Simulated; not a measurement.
## SrO (Fm-3m): V_Sr, q = 0

Wanted: the geometry of V_Sr at charge 0 in SrO (Fm-3m), and the states that it brings. We take a cell of 54 host atoms with 1 Sr taken out.

Calculated with an electronic-structure code; plane-wave PAW DFT, r2SCAN; relaxation and single points of a defect supercell.

## Step 1: The starting structure

The cell holds 53 atoms: 26 Sr and 27 O. Cell: a = 10.782 Å, b = 10.782 Å, c = 10.782 Å, α = 60.0°, β = 60.0°, γ = 60.0°. It derives from SrO (space group Fm-3m). Nearest the centre at fractional (0.500, 0.500, 0.500): O29 at 2.54 Å, O45 at 2.54 Å, O35 at 2.54 Å, O51 at 2.54 Å, O47 at 2.54 Å, O33 at 2.54 Å, Sr9 at 3.59 Å, Sr11 at 3.59 Å.

Structure file:

```xyz
53
Lattice="0.0000 7.6243 7.6243 7.6243 0.0000 7.6243 7.6243 7.6243 0.0000" Properties=species:S:1:pos:R:3 pbc="T T T"
Sr    2.5414    2.5414    2.5414
O     0.0000    0.0000    0.0000
Sr    5.0829    5.0829    2.5414
O     2.5414    2.5414    0.0000
Sr    7.6243    7.6243    2.5414
O     5.0829    5.0829    0.0000
Sr    5.0829    2.5414    5.0829
O     2.5414    0.0000    2.5414
Sr    7.6243    5.0829    5.0829
O     5.0829    2.5414    2.5414
Sr   10.1657    7.6243    5.0829
O     7.6243    5.0829    2.5414
Sr    7.6243    2.5414    7.6243
O     5.0829    0.0000    5.0829
Sr   10.1657    5.0829    7.6243
O     7.6243    2.5414    5.0829
Sr   12.7072    7.6243    7.6243
O    10.1657    5.0829    5.0829
Sr    2.5414    5.0829    5.0829
O     0.0000    2.5414    2.5414
Sr    5.0829    7.6243    5.0829
O     2.5414    5.0829    2.5414
Sr    7.6243   10.1657    5.0829
O     5.0829    7.6243    2.5414
Sr    5.0829    5.0829    7.6243
O     2.5414    2.5414    5.0829
O     5.0829    5.0829    5.0829
Sr   10.1657   10.1657    7.6243
O     7.6243    7.6243    5.0829
Sr    7.6243    5.0829   10.1657
O     5.0829    2.5414    7.6243
Sr   10.1657    7.6243   10.1657
O     7.6243    5.0829    7.6243
Sr   12.7072   10.1657   10.1657
O    10.1657    7.6243    7.6243
Sr    2.5414    7.6243    7.6243
O     0.0000    5.0829    5.0829
Sr    5.0829   10.1657    7.6243
O     2.5414    7.6243    5.0829
Sr    7.6243   12.7072    7.6243
O     5.0829   10.1657    5.0829
Sr    5.0829    7.6243   10.1657
O     2.5414    5.0829    7.6243
Sr    7.6243   10.1657   10.1657
O     5.0829    7.6243    7.6243
Sr   10.1657   12.7072   10.1657
O     7.6243   10.1657    7.6243
Sr    7.6243    7.6243   12.7072
O     5.0829    5.0829   10.1657
Sr   10.1657   10.1657   12.7072
O     7.6243    7.6243   10.1657
Sr   12.7072   12.7072   12.7072
O    10.1657   10.1657   10.1657
```

Screening for the image-charge correction: ε∞ = 3.86, ε0 = 21.43, computed on the host (DFPT, PBEsol, on the r2SCAN cell), and a cell off the functional's own equilibrium shifts the ionic part.

The relaxed host is scaled by −1.5 % along all axes; the dielectric constants are those of the unstrained host.

The cell's shortest repeat is 10.8 Å.

Spin is on, and the cell's moment is fixed at 2 μB.

## Step 2: Geometry, r2SCAN

Random displacements of about 0.05 Å break the site symmetry at the start, so that the relaxation can reach a distorted minimum if there is one. Forces are taken at one point at (¼, ¼, ¼). The moment is locked at 2 μB to get this spin state; other moments, where tried, are runs of their own.

q0_M2.relax/input.yaml reads:

```yaml
crystal:
  lattice:
    - [0.0, 2.54143393, 2.54143393]
    - [2.54143393, 0.0, 2.54143393]
    - [2.54143393, 2.54143393, 0.0]
  atoms:
    - { symbol: Sr, position: [0.5, 0.5, 0.5] }
    - { symbol: O, position: [0.0, 0.0, 0.0] }
  supercell: [3, 3, 3]
  defects: [{ vacancy: 26 }]
basis:
  ecutwfc: 500
  xc_grid: 2
hamiltonian:
  xc: r2scan
  pseudopotentials: { kind: paw, paw: { folder: soft_1 } }
kpoints:
  mp_grid: { grid: [1, 1, 1], shift: [0.25, 0.25, 0.25] }
magnetization:
  spin_polarized: true
  initial_magnetization: 2
  spin_locking: { lock_magnetization: hard }
scf:
  occupations: { method: fixed }
  max_iter: 60
output:
  forces: true
  charged_corrections: { epsilon: 3.86, static_epsilon: 21.43 }
relax:
  f_tol: 0.02
  max_steps: 80
  random_displacement: { amplitude: 0.05, seed: 4050 }
checkpoint:
  write: "../q0_M2.relax.run"
  compress: false
  write_wavefunctions: true
  write_every: 100000
```

Launch:

```console
$ dft run input.yaml --threads 8 --pin off --max-ram 15073MiB --backend cpu --events-out ev --progress --plain --runs-dir out
```

Numbers of over 12 decimals in the logs are rounded to 6 here.

The program printed:

```text
[... repeated set-up lines and file paths are left out, and long positions are rounded to six places ...]
Warning: This run holds its total moment fixed (magnetization.spin_locking.lock_magnetization: hard) and mixes its density by anderson or broyden (scf.mixing.algorithm, typed or taken by auto). [...]
Engine: dft, aarch64-unknown-linux-gnu
Pseudopotentials: kind: paw
Pseudopotential: Sr, paw, valence charge 10, recommended cutoff 500 eV (meta_gga), soft_1/Sr.paw
Pseudopotential: O, paw, valence charge 6, recommended cutoff 500 eV (meta_gga), soft_1/O.paw
Functional definition: r2SCAN
  parameter k0 = 0.174
  parameter k1 = 0.065
  parameter a1 = 4.9479
  exchange = r2scan_x(k0 = k0, k1 = k1, a1 = a1)
  correlation = r2scan_c
Crystal: 53 atoms, lattice volume = 886.401 Å³
Basis set: ecut = 500 eV, 22419 PW (Γ), exchange–correlation on 160×160×160 points (8 copies of the dense FFT grid, shifted against one another)
Bands: 265, of which v1, the nominal top of the filled ones, is band 211 counted from 1 (210 counted from 0)
Symmetry: 1 space group operations
k-points: 1
Non-local potential: Sr, projectors of the file, l = 0: 3, l = 1: 2, l = 2: 2
Non-local potential: O, projectors of the file, l = 0: 2, l = 1: 2, l = 2: 1
PAW form: soft (Blöchl's): semilocal exchange-correlation on the pseudo side does not see the compensation charge
PAW frozen core: Sr, regenerated for the run's functional (the file was generated under x = pbe(κ = 0.804, μ = 0.219515), c = pbe(β = 0.066725))
PAW frozen core: O, regenerated for the run's functional (the file was generated under x = pbe(κ = 0.804, μ = 0.219515), c = pbe(β = 0.066725))
PAW one-centre angular grid: Sr, 302 points (default); XC on 160 Gauss nodes
PAW one-centre angular grid: O, 302 points (default); XC on 160 Gauss nodes
Initial density: superposition of atomic densities (chi_scale 0.1, normalization cell, long waves kept (reshape's long-wave potential 0.28 eV rms))
Starting moments: Σ|m| = 2 μB on 53 of 53 sites
Initial wavefunctions: pseudopotential atomic-orbital guess
Functional: x = r2scan, c = r2scan; τ floored in thin density (d = 2e-4 eV/Å³)
SCF iter   1: F=—  HF=-107868.235365 eV  |F-HF|=—  |Δ(HF+E_count)|=         —  Δρ=4.35e-2 (↑3.61e-2 ↓4.35e-2)  dr2=5.43e1  dr2_τ=5.98e-1  dr2_m=5.60e-1  M=2.000 μB ∫|m|=2.173 μB  β_m=1.20  ethr=3.10e-3  ⟨swp⟩=15.0  Hψ=2638  notcnv=0  defer=106
preconditioner: auto → Resta (q_TF=auto, 2.411 Å⁻¹)  ε∞=3.2  [insulator: Δε(μ)=0.131 eV  Ē_g=16.126 eV  n_scr=180 (ndim 8)  ℏωp=24.0 eV  f_vac=0.002  ε∞_Penn≈3.2]
spin=Collinear: Resta preconditioning applied to the charge; magnetization (m = ρ↑ − ρ↓) channel mixes plain (no charge-response kernel on spin).
SCF iter   2: F=—  HF=-107863.991862 eV  |F-HF|=—  |Δ(HF+E_count)|=    4.24e0  Δρ=1.74e-2 (↑1.66e-2 ↓1.74e-2)  dr2=1.16e1  dr2_τ=2.00e-1  dr2_m=4.97e-2  M=2.000 μB ∫|m|=2.435 μB  β_m=1.20  ethr=3.10e-3  ⟨swp⟩=3.5  Hψ=870  notcnv=0  defer=103  κ⁻¹=1.0e0(r=1)
SCF iter   3: F=—  HF=-107864.156053 eV  |F-HF|=—  |Δ(HF+E_count)|=   1.64e-1  Δρ=1.30e-2 (↑1.09e-2 ↓1.30e-2)  dr2=6.11e0  dr2_τ=4.64e-2  dr2_m=9.96e-2  M=2.000 μB ∫|m|=2.372 μB  β_m=1.20  ethr=2.75e-3  ⟨swp⟩=2.0  Hψ=573  notcnv=0  defer=103  κ⁻¹=5.6e-2(r=2)
SCF iter   4: F=—  HF=-107864.852468 eV  |F-HF|=—  |Δ(HF+E_count)|=   6.96e-1  Δρ=1.47e-2 (↑7.19e-3 ↓1.47e-2)  dr2=3.84e0  dr2_τ=7.03e-2  dr2_m=4.24e-1  M=2.000 μB ∫|m|=2.368 μB  β_m=1.20  ethr=1.45e-3  ⟨swp⟩=3.0  Hψ=790  notcnv=0  defer=104  κ⁻¹=5.6e-2(r=3)
SCF iter   5: F=—  HF=-107865.149834 eV  |F-HF|=—  |Δ(HF+E_count)|=   2.97e-1  Δρ=1.43e-2 (↑4.87e-3 ↓1.43e-2)  dr2=3.53e0  dr2_τ=4.97e-2  dr2_m=3.73e-1  M=2.000 μB ∫|m|=2.413 μB  β_m=1.20  ethr=9.10e-4  ⟨swp⟩=2.0  Hψ=674  notcnv=0  defer=103  κ⁻¹=2.5e-2(r=4)
SCF iter   6: F=—  HF=-107865.198724 eV  |F-HF|=—  |Δ(HF+E_count)|=   4.89e-2  Δρ=4.67e-3 (↑2.55e-3 ↓4.67e-3)  dr2=4.52e-1  dr2_τ=6.12e-3  dr2_m=3.37e-2  M=2.000 μB ∫|m|=2.369 μB  β_m=1.20  ethr=8.36e-4  ⟨swp⟩=3.0  Hψ=592  notcnv=0  defer=104  κ⁻¹=5.6e-3(r=5)
SCF iter   7: F=—  HF=-107865.220241 eV  |F-HF|=—  |Δ(HF+E_count)|=   2.15e-2  Δρ=5.44e-3 (↑1.88e-3 ↓5.44e-3)  dr2=4.54e-1  dr2_τ=7.27e-3  dr2_m=5.46e-2  M=2.000 μB ∫|m|=2.375 μB  β_m=1.20  ethr=1.07e-4  ⟨swp⟩=4.5  Hψ=777  notcnv=0  defer=104  κ⁻¹=2.6e-3(r=6)
SCF iter   8: F=—  HF=-107865.234435 eV  |F-HF|=—  |Δ(HF+E_count)|=   1.42e-2  Δρ=5.51e-3 (↑1.35e-3 ↓5.51e-3)  dr2=4.48e-1  dr2_τ=7.06e-3  dr2_m=5.79e-2  M=2.000 μB ∫|m|=2.376 μB  β_m=1.20  ethr=1.07e-4  ⟨swp⟩=3.0  Hψ=632  notcnv=0  defer=104  κ⁻¹=1.3e-3(r=7)
SCF iter   9: F=—  HF=-107865.231782 eV  |F-HF|=—  |Δ(HF+E_count)|=   2.65e-3  Δρ=3.99e-3 (↑1.15e-3 ↓3.99e-3)  dr2=2.41e-1  dr2_τ=3.73e-3  dr2_m=2.97e-2  M=2.000 μB ∫|m|=2.372 μB  β_m=1.20  ethr=1.06e-4  ⟨swp⟩=2.0  Hψ=464  notcnv=0  defer=104  κ⁻¹=3.5e-4(r=8)
SCF iter  10: F=—  HF=-107865.236625 eV  |F-HF|=—  |Δ(HF+E_count)|=   4.84e-3  Δρ=1.80e-3 (↑5.02e-4 ↓1.80e-3)  dr2=5.08e-2  dr2_τ=7.83e-4  dr2_m=5.86e-3  M=2.000 μB ∫|m|=2.372 μB  β_m=1.20  ethr=5.72e-5  ⟨swp⟩=3.5  Hψ=514  notcnv=0  defer=104  κ⁻¹=7.2e-4(r=8)
SCF iter  11: F=—  HF=-107865.238224 eV  |F-HF|=—  |Δ(HF+E_count)|=   1.60e-3  Δρ=2.16e-3 (↑3.21e-4 ↓2.16e-3)  dr2=6.70e-2  dr2_τ=1.06e-3  dr2_m=9.23e-3  M=2.000 μB ∫|m|=2.369 μB  β_m=1.20  ethr=1.20e-5  ⟨swp⟩=3.5  Hψ=680  notcnv=0  defer=104  κ⁻¹=7.4e-4(r=8)
SCF iter  12: F=—  HF=-107865.237577 eV  |F-HF|=—  |Δ(HF+E_count)|=   6.47e-4  Δρ=7.64e-4 (↑2.06e-4 ↓7.64e-4)  dr2=9.70e-3  dr2_τ=1.39e-4  dr2_m=1.07e-3  M=2.000 μB ∫|m|=2.368 μB  β_m=1.20  ethr=1.20e-5  ⟨swp⟩=2.0  Hψ=437  notcnv=0  defer=104  κ⁻¹=1.9e-4(r=8)
SCF iter  13: F=—  HF=-107865.239771 eV  |F-HF|=—  |Δ(HF+E_count)|=   2.19e-3  Δρ=7.76e-4 (↑1.34e-4 ↓7.76e-4)  dr2=8.65e-3  dr2_τ=1.41e-4  dr2_m=1.19e-3  M=2.000 μB ∫|m|=2.367 μB  β_m=1.20  ethr=2.30e-6  ⟨swp⟩=2.0  Hψ=587  notcnv=0  defer=104  κ⁻¹=7.3e-5(r=8)
SCF iter  14: F=—  HF=-107865.239622 eV  |F-HF|=—  |Δ(HF+E_count)|=   1.48e-4  Δρ=3.02e-4 (↑1.21e-4 ↓3.02e-4)  dr2=1.67e-3  dr2_τ=2.28e-5  dr2_m=1.46e-4  M=2.000 μB ∫|m|=2.367 μB  β_m=1.20  ethr=2.05e-6  ⟨swp⟩=1.0  Hψ=500  notcnv=0  defer=104  κ⁻¹=3.5e-5(r=8)
SCF iter  15: F=—  HF=-107865.239766 eV  |F-HF|=—  |Δ(HF+E_count)|=   1.44e-4  Δρ=3.41e-4 (↑8.07e-5 ↓3.41e-4)  dr2=1.80e-3  dr2_τ=2.74e-5  dr2_m=2.16e-4  M=2.000 μB ∫|m|=2.367 μB  β_m=1.20  ethr=3.95e-7  ⟨swp⟩=2.0  Hψ=630  notcnv=0  defer=104  κ⁻¹=2.3e-5(r=8)
[...]
SCF iter   5: F=—  HF=-107866.742805 eV  |F-HF|=—  |Δ(HF+E_count)|=   2.19e-5  Δρ=1.97e-4 (↑5.52e-5 ↓1.97e-4)  dr2=6.71e-4  dr2_τ=9.34e-6  dr2_m=7.19e-5  M=2.000 μB ∫|m|=2.402 μB  β_m=1.20  ethr=1.32e-7  ⟨swp⟩=1.5  Hψ=435  notcnv=0  defer=96  κ⁻¹=9.0e-4(r=4)
SCF iter   6: F=—  HF=-107866.742775 eV  |F-HF|=—  |Δ(HF+E_count)|=   3.04e-5  Δρ=5.20e-5 (↑3.17e-5 ↓5.20e-5)  dr2=5.43e-5  dr2_τ=1.28e-6  dr2_m=5.12e-6  M=2.000 μB ∫|m|=2.403 μB  β_m=1.20  ethr=1.32e-7  ⟨swp⟩=2.0  Hψ=587  notcnv=0  defer=96  κ⁻¹=6.6e-4(r=5)
SCF iter   7: F=—  HF=-107866.744421 eV  |F-HF|=—  |Δ(HF+E_count)|=   1.65e-3  Δρ=2.97e-5 (↑1.96e-5 ↓2.97e-5)  dr2=1.78e-5  dr2_τ=3.56e-7  dr2_m=1.30e-6  M=2.000 μB ∫|m|=2.402 μB  β_m=1.20  ethr=1.29e-8  ⟨swp⟩=2.5  Hψ=760  notcnv=0  defer=96  κ⁻¹=1.1e-4(r=6)
SCF iter   8: F=—  HF=-107866.744422 eV  |F-HF|=—  |Δ(HF+E_count)|=   7.52e-8  Δρ=1.74e-5 (↑1.06e-5 ↓1.74e-5)  dr2=5.68e-6  dr2_τ=7.72e-8  dr2_m=3.33e-7  M=2.000 μB ∫|m|=2.402 μB  β_m=1.20  ethr=4.22e-9  ⟨swp⟩=2.0  Hψ=665  notcnv=0  defer=96  κ⁻¹=1.8e-5(r=7)
SCF iter   9: F=—  HF=-107866.744422 eV  |F-HF|=—  |Δ(HF+E_count)|=   7.56e-8  Δρ=1.34e-5 (↑7.55e-6 ↓1.34e-5)  dr2=2.77e-6  dr2_τ=6.00e-8  dr2_m=2.83e-7  M=2.000 μB ∫|m|=2.402 μB  β_m=1.20  ethr=1.35e-9  ⟨swp⟩=2.0  Hψ=583  notcnv=0  defer=96  κ⁻¹=1.7e-5(r=8)
SCF iter  10: F=—  HF=-107866.744422 eV  |F-HF|=—  |Δ(HF+E_count)|=   3.48e-7  Δρ=1.29e-5 (↑3.40e-6 ↓1.29e-5)  dr2=2.64e-6  dr2_τ=3.98e-8  dr2_m=2.91e-7  M=2.000 μB ∫|m|=2.402 μB  β_m=1.20  ethr=6.56e-10  ⟨swp⟩=2.5  Hψ=620  notcnv=0  defer=96  κ⁻¹=1.1e-5(r=8)
SCF iter  11: F=—  HF=-107866.744422 eV  |F-HF|=—  |Δ(HF+E_count)|=   2.17e-8  Δρ=4.32e-6 (↑1.81e-6 ↓4.32e-6)  dr2=2.89e-7  dr2_τ=5.77e-9  dr2_m=3.35e-8  M=2.000 μB ∫|m|=2.402 μB  β_m=1.20  ethr=6.25e-10  ⟨swp⟩=1.5  Hψ=607  notcnv=0  defer=96  κ⁻¹=5.9e-6(r=8)
SCF iter  12: F=—  HF=-107866.744422 eV  |F-HF|=—  |Δ(HF+E_count)|=   3.06e-8  Δρ=1.68e-6 (↑1.24e-6 ↓1.68e-6)  dr2=5.67e-8  dr2_τ=9.27e-10  dr2_m=2.43e-9  M=2.000 μB ∫|m|=2.402 μB  β_m=1.20  ethr=2.37e-11  ⟨swp⟩=4.0  Hψ=1530  notcnv=0  κ⁻¹=2.8e-5(r=8)
SCF iter  13: F=-107866.744422 eV  HF=-107866.744422 eV  |F-HF|=2.47e-9  |Δ(HF+E_count)|=   6.23e-9  Δρ=1.02e-6 (↑8.28e-7 ↓1.02e-6)  dr2=2.15e-8  dr2_τ=3.37e-10  dr2_m=7.33e-10  M=2.000 μB ∫|m|=2.402 μB  ethr=1.34e-11  ⟨swp⟩=3.0  Hψ=1096  notcnv=0
SCF 5 converged in 13 iterations: F = -107866.744422 eV  dr2 = 2.15e-8
relax step   5: F+E_penalty+E_count = -107866.74442195 eV  Δ(F+E_penalty+E_count) = -1.055e-3 eV  max|allowed force component| = 9.714e-3 eV/Å  Δτ_max = 0.0064 Å  (13 SCF iters, accepted)
NSCF: frozen V_eff on 1 k-points
the band table was solved once a step of the walk had ended and its energy, with any forces and stress, was formed, with the checks that follow a solve (2838 applications of the Hamiltonian). They found nothing against the state; [...]
iter 1 solved again at ethr=5.15e-12 eV; its pass at ethr=3.10e-3 eV (dr2=2.17e-8 eV) is discarded
SCF iter   1: F=—  HF=-107866.744422 eV  |F-HF|=—  |Δ(HF+E_count)|=         —  Δρ=1.02e-6 (↑8.25e-7 ↓1.02e-6)  dr2=2.15e-8  dr2_τ=3.38e-10  dr2_m=7.34e-10  M=2.000 μB ∫|m|=2.402 μB  β_m=1.20  ethr=5.15e-12  ⟨swp⟩=2.5  Hψ=1753  notcnv=0
SCF iter   2: F=-107866.744422 eV  HF=-107866.744422 eV  |F-HF|=4.28e-9  |Δ(HF+E_count)|=   2.30e-9  Δρ=6.72e-7 (↑6.26e-7 ↓6.72e-7)  dr2=1.09e-8  dr2_τ=1.66e-10  dr2_m=1.74e-10  M=2.000 μB ∫|m|=2.402 μB  ethr=5.09e-12  ⟨swp⟩=2.5  Hψ=973  notcnv=0
SCF 6 converged in 2 iterations: F = -107866.744422 eV  dr2 = 1.09e-8
NSCF: frozen V_eff on 1 k-points
the band table was solved once a step of the walk had ended and its energy, with any forces and stress, was formed, with the checks that follow a solve (1906 applications of the Hamiltonian). They found nothing against the state; [...]
SCF converged after 2 iterations
Stability not checked: this state was not tested for a lower state beside it, because the mixer in use, unlike msr1, does not test its closes by its own steps (another_mixer; see scf.mixing.algorithm and scf.lower_state_search)
Magnetization: 2.0000 μB (212.0000 up, 210.0000 down)
Absolute magnetization: 2.3991 μB (∫|ρ↑−ρ↓|, with the PAW one-centre terms)
Spin contamination: 0.0133 ħ² per cell (⟨S²⟩ above its minimum at these occupations)
Per-site moments (μB) at R_I (Å): [(-0.000516179, 1.048631), (0.229673, 1.040968), (-0.000584201, 1.048465), [... 50 left out ...]
Free energy (F): -107866.744422 eV
Harris-Foulkes:  -107866.744422 eV  (|F-HF|=4.28e-9)
Internal energy: -107866.744422 eV  (E = F + TS)
E sigma→0 (E₀):  -107866.744422 eV
Fermi energy:    7.486498 (↑ 7.462210, ↓ 7.486498) eV
--- Per-component energies (eV) ---
  E_band       = -1797.565805
  E_kinetic    = 10753.112861
  E_local      = -23932.646587  (includes V_loc(G=0)·N_el)
  E_nonlocal   = 7451.017653
  E_hartree    = 6568.433608
  E_xc         = -6270.562355
  E_vxc        = -7286.507023  (∫ρ·V_xc dr)
  E_paw        = -74951.075043  (= ΣΔE_a)
  E_vpaw       = -2337.127100  (= ΣTr[D̂ρ^β])
  E_aug_tail   = 0.007193  (compensation charges beyond the density's cutoff)
  E_vtau       = 417.707765  (kinetic-family band-sum trace: ∫τ·v_τ [+ j·A + Jᵃ·Aᵃ] dr)
  E_ewald      = -27480.372400
  E_core_change = -4.659352  (= ΣΔE_core)
  E_smearing   = -0.000000  (= −TS)
  E_closure    = 0.000000  (closes the sum)
  Σ components = -107866.744422   (vs F -107866.744422, Δ=0.00e0)
--- Forces (eV/Å), atoms counted from 1 ---
  atom   1  Sr    -0.00027627    -0.00090793     0.00102802
  atom   2  O     -0.00401083    -0.00017632     0.00819504
  [... 6 atoms left out ...]
  atom   9  Sr     0.00080626    -0.00379843    -0.00342750
  [... 1 atom left out ...]
  atom  11  Sr     0.00201781    -0.00069941     0.00177878
  [... 17 atoms left out ...]
  atom  29  O     -0.00061642    -0.00134586     0.00594554
  atom  30  Sr    -0.00012690     0.00163882     0.00557469
  [... 1 atom left out ...]
  atom  32  Sr     0.00389056     0.00115559     0.00353851
  atom  33  O     -0.00223611     0.00720170    -0.00351462
  [... 1 atom left out ...]
  atom  35  O     -0.00505965     0.00167329     0.00002402
  [... 9 atoms left out ...]
  atom  45  O      0.00605068    -0.00157604    -0.00078580
  [... 1 atom left out ...]
  atom  47  O      0.00312100    -0.00702243     0.00480596
  [... 3 atoms left out ...]
  atom  51  O     -0.00001331     0.00034455    -0.00693294
  [... 2 atoms left out ...]
  max |Σ_I F_I| component: 1.08e-2 eV/Å
--- Band table (eV) ---
  k-point 0 ↑: bands = ["-25.6160", "-25.5513", "-25.5249", "-25.5243", [... 257 left out ...] "15.9317", "15.9422", "15.9423", "16.0404"]
  k-point 0 ↓: bands = ["-25.6167", "-25.5530", "-25.5274", "-25.5267", [... 257 left out ...] "15.9510", "15.9593", "15.9594", "16.0600"]
--- Relaxed structure (5 steps of the walk, 5 accepted, 0 SCFs on fresh bases) ---
  F+E_penalty+E_count = -107866.74442195 eV   max|allowed force component| = 9.714e-3 eV/Å
  atoms:
    - { symbol: Sr, position: [0.166340, 0.166568, 0.166291] }
    - { symbol: O, position: [-0.000407, -0.000133, -0.000280] }
    [... 6 atoms left out ...]
    - { symbol: Sr, position: [0.170810, 0.499963, 0.499627] }
    [... 1 atom left out ...]
    - { symbol: Sr, position: [0.170681, 0.499891, 0.828654] }
    [... 17 atoms left out ...]
    - { symbol: O, position: [0.320579, 0.320796, 0.678796] }
    - { symbol: Sr, position: [0.499625, 0.828908, 0.170680] }
    [... 1 atom left out ...]
    - { symbol: Sr, position: [0.499671, 0.828871, 0.499583] }
    - { symbol: O, position: [0.320582, 0.679141, 0.320498] }
    [... 1 atom left out ...]
    - { symbol: O, position: [0.320540, 0.679034, 0.678707] }
    [... 9 atoms left out ...]
    - { symbol: O, position: [0.678883, 0.320786, 0.320522] }
    [... 1 atom left out ...]
    - { symbol: O, position: [0.678779, 0.320690, 0.678766] }
    [... 3 atoms left out ...]
    - { symbol: O, position: [0.678773, 0.679037, 0.320492] }
    [... 2 atoms left out ...]
```

Wall time 2.4 min (8 threads of Arm Neoverse V2, shared host); peak memory 3.7 GiB; 18 min of CPU time.

The steps of the relaxation:

```tsv
step	energy less that of the first step (eV)	largest force component (eV/Å)
1	0.0000	1.5548
2	-1.2915	0.4588
3	-1.4554	0.2524
4	-1.5035	0.0357
5	-1.5046	0.0097
```

The atoms that moved most (Å, from the sites as typed, ahead of the random displacement, the mean shift of all atoms taken out):

```tsv
atom	dx	dy	dz	length
O29	0.000	0.001	-0.190	0.190
O45	-0.190	0.001	0.000	0.190
O47	-0.001	0.190	-0.001	0.190
O33	0.001	-0.190	0.001	0.190
O35	0.189	0.000	0.000	0.189
O51	0.000	0.000	0.189	0.189
Sr25	0.034	0.034	0.000	0.049
Sr9	0.000	0.034	0.034	0.048
```

The largest force component ends at 0.0097 eV/Å, within the tolerance of 0.02 eV/Å. The energy fell by 1.50 eV, counted from the randomly displaced start.

The atoms nearest to the centre after the run:

```tsv
atom	distance (Å)
O47	2.726
O35	2.728
O51	2.728
O29	2.734
O45	2.735
O33	2.737
Sr28	3.540
Sr44	3.540
Sr32	3.542
Sr23	3.546
Sr38	3.546
Sr42	3.547
Sr11	3.547
Sr15	3.548
Sr30	3.549
Sr21	3.551
```

(Part 1 of 2 ends here.)

[Logs are printed without paths, hosts, clocks, repeated set-up lines and the standing remarks that a program may print on its own settings, such as how far it seeks lower states.]

[Hosts, paths, dates, database ids (printed as entryN), source tags and the programs' standing remarks are cut or masked in the printed files.]

[A defect's name tells the site on which it was built; relaxed atoms can leave that site.]

[For some hosts the program warned that the k-mesh of the response run may be too coarse for force constants and the static dielectric constant; such warnings are not shown here.]
